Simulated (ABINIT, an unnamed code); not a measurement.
# Sr2H6Ru (Fm-3m): changed settings of a GW run in ABINIT

A base run on Sr2H6Ru (Fm-3m), then changed inputs.

Method: LDA and many-body steps on it, plane waves, in ABINIT 10.8.3.

### Step 1. The structure

It takes space group Fm-3m (No. 225, cubic). The conventional cell has a = 7.600 Å, b = 7.600 Å, c = 7.600 Å, α = 90.00°, β = 90.00°, γ = 90.00°. Nearest to Sr lie 12 H at 2.69 Å. H has 1 Ru at 1.69 Å and 4 H at 2.40 Å and 4 Sr at 2.69 Å nearest. Ru has 6 H at 1.69 Å nearest. Farther neighbours are not listed.

The cell and positions come from the Crystallography Open Database and are kept as given unless a step says otherwise.

### Step 2. Screening, 2×2×2 mesh, 93 bands, screening to 114.3 eV

This step: ABINIT 10.8.3; RPA screening on LDA, plane waves, norm-conserving pseudopotentials.

The RPA dielectric matrix is built and inverted for each q.

The input, run.abi:

```
acell 3*1.0 Angstrom
rprim 
  0.000000000000 3.800000000000 3.800000000000
  3.800000000000 0.000000000000 3.800000000000
  3.800000000000 3.800000000000 -0.000000000000
ntypat 3
znucl 38 1 44
natom 9
typat 1 1 2 2 2 2 2 2 3
xred 
  0.250000000000 0.250000000000 0.250000000000
  0.750000000000 0.750000000000 0.750000000000
  0.777000000000 0.223000000000 0.223000000000
  0.223000000000 0.777000000000 0.223000000000
  0.223000000000 0.777000000000 0.777000000000
  0.777000000000 0.223000000000 0.777000000000
  0.223000000000 0.223000000000 0.777000000000
  0.777000000000 0.777000000000 0.223000000000
  0.000000000000 0.000000000000 0.000000000000
pp_dirpath "pseudos"
pseudos "Sr.upf, H.upf, Ru.upf"
ecut 40
ngkpt 2 2 2
nshiftk 1
shiftk 0 0 0
kptopt 1
chksymbreak 0
istwfk *1
occopt 1
irdwfk 1
optdriver 3
nband 93
ecuteps 4.2
inclvkb 2
awtr 1
symchi 1
indata_prefix "in"
outdata_prefix "out"
tmpdata_prefix "tmp"
```

The run is started by

```
$ OMP_NUM_THREADS=1 mpirun -n 4 abinit run.abi > log
```

What it wrote:

```text
.Version 10.8.3 of ABINIT. v10.8.2 released Aug 2026.

 Symmetries : space group Fm -3 m (#225); Bravais cF (face-center cubic)
[... echo of the input left out ...]
== DATASET  1 ==================================================================
-   mpi_nproc: 4, omp_nthreads: 1 (-1 if OMP is not activated)

--- !DatasetInfo
iteration_state: {dtset: 1, }
dimensions: {natom: 9, nkpt: 3, mband: 93, nsppol: 1, nspinor: 1, nspden: 1, mpw: 8952, }
cutoff_energies: {ecut:  40.0, pawecutdg:  -1.0, }
electrons: {nelect:   4.20000000E+01, charge:   0.00000000E+00, occopt:   1.00000000E+00, tsmear:   1.00000000E-02, }

 SCREENING: Calculation of the susceptibility and dielectric matrices

 Based on a program developped by R.W. Godby, V. Olevano, G. Onida, and L. Reining.
 Incorporated in ABINIT by V. Olevano, G.-M. Rignanese, and M. Torrent.
.Using double precision arithmetic ; gwpc =  8

[... cell and pseudopotentials left out ...]
--------------------------------------------------------------------------------

 ==== K-mesh for the wavefunctions ====
 Number of points in the irreducible wedge :     3
[... list of points left out ...]
 Together with 48 symmetry operations and time-reversal symmetry
 yields     8 points in the full Brillouin Zone.

 ==== Q-mesh for the screening function ====
 Number of points in the irreducible wedge :     3
[... list of points left out ...]
 Together with 48 symmetry operations and time-reversal symmetry
 yields     8 points in the full Brillouin Zone.

 setmesh: FFT mesh size selected  =    40x   40x   40
          total number of points  =        64000

 vcoul_init : cutoff-mode = AUXILIARY_FUNCTION
 q-points for optical limit:   1
     1)      0.000010    0.000020    0.000030

- screening: taking advantage of time-reversal symmetry
- Maximum band index for partially occupied states nbvw = 21
- Remaining bands to be divided among processors   nbcw = 72
- Number of bands treated by each node ~18

 Number of electrons calculated from density =   42.0000; Expected =   42.0000
 average of density, n =  0.056712
 r_s =    1.6147
 omega_plasma =   22.9716 [eV]

 calculating chi0 at frequencies [eV] :
  1    0.000000E+00    0.000000E+00
  2    0.000000E+00    2.297162E+01

--------------------------------------------------------------------------------
  q-point number  1        q = ( 0.000000, 0.000000, 0.000000) [r.l.u.]
--------------------------------------------------------------------------------
[... chi0 elements left out ...]
 For q-point:  0.000010 0.000020 0.000030
  dielectric constant =   4.5851
  dielectric constant without local fields =   5.5676

  Average fulfillment of the sum rule on Im[epsilon] for q-point    1 :     59.26  [%]
[... wings left out ...]
  q-point number  2        q = ( 0.500000, 0.000000, 0.000000) [r.l.u.]
--------------------------------------------------------------------------------
[... chi0 elements left out ...]
  Average fulfillment of the sum rule on Im[epsilon] for q-point    2 :     67.20  [%]

 [... 1 further q-points ...]
```

Elapsed: 55 s, on 4 MPI ranks of AMD EPYC 7571, shared host; peak memory 1.2 GiB; 3.7 min of CPU time.

This step gave:

| Property | Result |
| --- | --- |
| ε∞ with local fields, on this mesh, along the program's q direction | 4.585 |
| the same without local fields | 5.568 |
| plasma frequency | 22.97 eV |
| plane waves in the screening matrix | 307 |

Local fields lower ε∞ by 18 %. On a Γ-centred mesh this coarse the value itself is usually too large, while a short band sum pulls it down.

### Step 3. Base

The self-energy is evaluated for the states that the input lists, and the levels follow from it, in one-shot runs by the linearised quasiparticle equation.

This step: G0W0 on LDA, plane waves, norm-conserving pseudopotentials.

run.abi: that of step 2 with these lines changed.

```diff
@@ -30,8 +30,17 @@
 irdwfk 1
-optdriver 3
+optdriver 4
 nband 93
+gwcalctyp 0
+ecutsigx 40
+symsigma 1
+nkptgw 2
+kptgw 
+  0.0000000000 0.0000000000 0.0000000000
+  0.5000000000 0.5000000000 0.0000000000
+bdgw 
+  19 23
+  20 23
 ecuteps 4.2
-inclvkb 2
-awtr 1
-symchi 1
+irdscr 1
+ppmodel 1
 indata_prefix "in"
```

What it wrote:

```text
.Version 10.8.3 of ABINIT. v10.8.2 released Aug 2026.

 Symmetries : space group Fm -3 m (#225); Bravais cF (face-center cubic)
[... echo of the input left out ...]
== DATASET  1 ==================================================================
-   mpi_nproc: 4, omp_nthreads: 1 (-1 if OMP is not activated)

--- !DatasetInfo
iteration_state: {dtset: 1, }
dimensions: {natom: 9, nkpt: 3, mband: 93, nsppol: 1, nspinor: 1, nspden: 1, mpw: 8952, }
cutoff_energies: {ecut:  40.0, pawecutdg:  -1.0, }
electrons: {nelect:   4.20000000E+01, charge:   0.00000000E+00, occopt:   1.00000000E+00, tsmear:   1.00000000E-02, }

 SIGMA: Calculation of the GW corrections

 Based on a program developped by R.W. Godby, V. Olevano, G. Onida, and L. Reining.
 Incorporated in ABINIT by V. Olevano, G.-M. Rignanese, and M. Torrent.
.Using double precision arithmetic ; gwpc =  8

[... cell and pseudopotentials left out ...]
--------------------------------------------------------------------------------

 ==== K-mesh for the wavefunctions ====
 Number of points in the irreducible wedge :     3
[... list of points left out ...]
 Together with 48 symmetry operations and time-reversal symmetry
 yields     8 points in the full Brillouin Zone.

 ==== Q-mesh for screening function ====
 Number of points in the irreducible wedge :     3
[... list of points left out ...]
 Together with 48 symmetry operations and time-reversal symmetry
 yields     8 points in the full Brillouin Zone.

 vcoul_init : cutoff-mode = AUXILIARY_FUNCTION
 q-points for optical limit:   1
     1)      0.000010    0.000020    0.000030
 setmesh: FFT mesh size selected  =    60x   60x   60
          total number of points  =       216000

 Number of electrons calculated from density =   42.0000; Expected =   42.0000
 average of density, n =  0.056712
 r_s =    1.6147
 omega_plasma =   22.9716 [eV]

 === KS Band Gaps ===
  >>>> For spin  1
   Minimum direct gap =   2.1537 [eV], located at k-point      :   0.5000  0.5000  0.0000
   Fundamental gap    =   2.0934 [eV], Top of valence bands at :   0.0000  0.0000  0.0000
                                       Bottom of conduction at :   0.5000  0.5000  0.0000
 SIGMA fundamental parameters:
 PLASMON POLE MODEL  1
 number of plane-waves for SigmaX                 8873
 number of plane-waves for SigmaC and W            307
 number of plane-waves for wavefunctions          8873
 number of bands                                    93
 number of independent spin polarizations            1
 number of spinorial components                      1
 number of k-points in IBZ                           3
 number of q-points in IBZ                           3
 number of symmetry operations                      48
 number of k-points in BZ                            8
 number of q-points in BZ                            8
 number of frequencies for dSigma/dE                 9
 frequency step for dSigma/dE [eV]                0.25
 number of omega for Sigma on real axis              0
 max omega for Sigma on real axis  [eV]           0.00
 zcut for avoiding poles [eV]                     0.10

 EPSILON^-1 parameters (SCR file):
 dimension of the eps^-1 matrix on file            307
 dimension of the eps^-1 matrix used               307
 number of plane-waves for wavefunctions          8873
 number of bands                                    93
 number of q-points in IBZ                           3
 number of frequencies                               2
 number of real frequencies                          1
 number of imag frequencies                          1

 matrix elements of self-energy operator (all in [eV])

 Perturbative Calculation

--- !SelfEnergy_ee
iteration_state: {dtset: 1, }
kpoint     : [   0.000,    0.000,    0.000, ]
spin       : 1
KS_gap     :    3.716
QP_gap     :    5.184
Delta_QP_KS:    1.468
data: !SigmaeeData |
     Band     E0 <VxcDFT>   SigX SigC(E0)      Z dSigC/dE  Sig(E)    E-E0       E
       19   4.731 -18.587 -21.930   3.827   0.782  -0.279 -18.209   0.379   5.110
       20   4.731 -18.587 -21.930   3.827   0.782  -0.279 -18.209   0.379   5.110
       21   4.731 -18.587 -21.930   3.827   0.782  -0.279 -18.209   0.379   5.110
       22   8.447 -13.841  -8.131  -3.461   0.821  -0.218 -11.994   1.846  10.293
       23   8.447 -13.841  -8.131  -3.461   0.821  -0.218 -11.994   1.846  10.293

--- !SelfEnergy_ee
iteration_state: {dtset: 1, }
kpoint     : [   0.500,    0.500,    0.000, ]
spin       : 1
KS_gap     :    2.154
QP_gap     :    3.293
Delta_QP_KS:    1.139
data: !SigmaeeData |
     Band     E0 <VxcDFT>   SigX SigC(E0)      Z dSigC/dE  Sig(E)    E-E0       E
       20   4.670 -18.457 -21.739   3.799   0.782  -0.279 -18.053   0.404   5.074
       21   4.670 -18.457 -21.739   3.799   0.782  -0.279 -18.053   0.404   5.074
       22   6.824 -13.676  -8.905  -2.896   0.823  -0.215 -12.133   1.543   8.367
       23   8.111 -10.143  -4.778  -3.498   0.839  -0.192  -8.576   1.567   9.678

== END DATASET(S) ==============================================================
================================================================================

 -outvars: echo values of variables after computation  --------
           etotal      0.0000000000E+00
            nband          93
             nkpt           3
          spgroup         225
 [... the other variables as echoed above ...]

 Calculation completed.
```

The job ended after 22 s (4 MPI ranks; peak memory 1.2 GiB; 88 s of CPU time).

This step gave:

| Quantity | Value |
| --- | --- |
| G0W0 gap on the points computed | 3.257 eV |
| starting gap on the mesh | 2.093 eV |
| k of the valence top | 0, 0, 0 |
| k of the conduction bottom | 0.5, 0.5, 0 |
| Z at the valence top | 0.782 |
| Z at the conduction bottom | 0.823 |
| least direct G0W0 gap on the computed points | 3.293 eV |

The gap on the mesh goes from 2.09 eV to 3.26 eV, a correction of +1.16 eV.

### Step 4. Broadening of the poles

run.abi: that of step 3 with these lines changed.

```diff
@@ -45,2 +45,3 @@
 ppmodel 1
+zcut 0.5 eV
 indata_prefix "in"
```

What it wrote:

```text
.Version 10.8.3 of ABINIT. v10.8.2 released Aug 2026.

 Symmetries : space group Fm -3 m (#225); Bravais cF (face-center cubic)
[... echo of the input left out ...]
== DATASET  1 ==================================================================
-   mpi_nproc: 4, omp_nthreads: 1 (-1 if OMP is not activated)

--- !DatasetInfo
iteration_state: {dtset: 1, }
dimensions: {natom: 9, nkpt: 3, mband: 93, nsppol: 1, nspinor: 1, nspden: 1, mpw: 8952, }
cutoff_energies: {ecut:  40.0, pawecutdg:  -1.0, }
electrons: {nelect:   4.20000000E+01, charge:   0.00000000E+00, occopt:   1.00000000E+00, tsmear:   1.00000000E-02, }

 SIGMA: Calculation of the GW corrections

 Based on a program developped by R.W. Godby, V. Olevano, G. Onida, and L. Reining.
 Incorporated in ABINIT by V. Olevano, G.-M. Rignanese, and M. Torrent.
.Using double precision arithmetic ; gwpc =  8

[... cell and pseudopotentials left out ...]
--------------------------------------------------------------------------------

 ==== K-mesh for the wavefunctions ====
 Number of points in the irreducible wedge :     3
[... list of points left out ...]
 Together with 48 symmetry operations and time-reversal symmetry
 yields     8 points in the full Brillouin Zone.

 ==== Q-mesh for screening function ====
 Number of points in the irreducible wedge :     3
[... list of points left out ...]
 Together with 48 symmetry operations and time-reversal symmetry
 yields     8 points in the full Brillouin Zone.

 vcoul_init : cutoff-mode = AUXILIARY_FUNCTION
 q-points for optical limit:   1
     1)      0.000010    0.000020    0.000030
 setmesh: FFT mesh size selected  =    60x   60x   60
          total number of points  =       216000

 Number of electrons calculated from density =   42.0000; Expected =   42.0000
[...]
number of omega for Sigma on real axis              0
 max omega for Sigma on real axis  [eV]           0.00
 zcut for avoiding poles [eV]                     0.50

 EPSILON^-1 parameters (SCR file):
 dimension of the eps^-1 matrix on file            307
 dimension of the eps^-1 matrix used               307
 number of plane-waves for wavefunctions          8873
 number of bands                                    93
 number of q-points in IBZ                           3
 number of frequencies                               2
 number of real frequencies                          1
 number of imag frequencies                          1

 matrix elements of self-energy operator (all in [eV])

 Perturbative Calculation

--- !SelfEnergy_ee
iteration_state: {dtset: 1, }
kpoint     : [   0.000,    0.000,    0.000, ]
spin       : 1
KS_gap     :    3.716
QP_gap     :    5.184
Delta_QP_KS:    1.468
data: !SigmaeeData |
     Band     E0 <VxcDFT>   SigX SigC(E0)      Z dSigC/dE  Sig(E)    E-E0       E
       19   4.731 -18.587 -21.930   3.827   0.782  -0.279 -18.209   0.379   5.110
       20   4.731 -18.587 -21.930   3.827   0.782  -0.279 -18.209   0.379   5.110
       21   4.731 -18.587 -21.930   3.827   0.782  -0.279 -18.209   0.379   5.110
[...]
--- !SelfEnergy_ee
iteration_state: {dtset: 1, }
kpoint     : [   0.500,    0.500,    0.000, ]
spin       : 1
KS_gap     :    2.154
QP_gap     :    3.293
Delta_QP_KS:    1.140
data: !SigmaeeData |
     Band     E0 <VxcDFT>   SigX SigC(E0)      Z dSigC/dE  Sig(E)    E-E0       E
[...]
22   6.824 -13.676  -8.905  -2.896   0.823  -0.215 -12.133   1.543   8.367
       23   8.111 -10.143  -4.778  -3.498   0.839  -0.192  -8.576   1.567   9.678

== END DATASET(S) ==============================================================
================================================================================

 -outvars: echo values of variables after computation  --------
           etotal      0.0000000000E+00
            nband          93
             nkpt           3
          spgroup         225
 [... the other variables as echoed above ...]

 Calculation completed.
```

Elapsed: 19 s, on 4 MPI ranks; peak memory 1.1 GiB; 75 s of CPU time.

This step gave:

| Quantity | Value |
| --- | --- |
| G0W0 gap on the points computed | 3.257 eV |
| starting gap on the mesh | 2.093 eV |
| k of the valence top | 0, 0, 0 |
| k of the conduction bottom | 0.5, 0.5, 0 |
| Z at the valence top | 0.782 |
| Z at the conduction bottom | 0.823 |
| least direct G0W0 gap on the computed points | 3.293 eV |

Against G0W0 in ABINIT (2×2×2 mesh, 93 bands, screening to 114.3 eV, Godby-Needs plasmon pole), the gap moves by +0.000 eV.

(Continued in part 2 of 2.)

[Paths, hosts, dates, memory and timing lines, banners, echoed tables and standing remarks are left out of the program output.]

[Logs are printed without paths, hosts, clocks, repeated set-up lines and the standing remarks that a program may print on its own settings, such as how far it seeks lower states.]

[Runs of the session that timed out or met a known fault of the program may be left out.]

[Hosts, paths, dates, database ids (printed as entryN), source tags and the programs' standing remarks are cut or masked in the printed files.]

[G0W0 gaps are taken among the corrected bands and points alone; a level outside them can change the order at an edge.]

[Where the unnamed code stands beside ABINIT at settings called matched, ABINIT's density can come from a denser mesh and the files from another edition; pairs whose starting gaps differed by over 0.03 eV were left out, so agreement reads better than it is.]
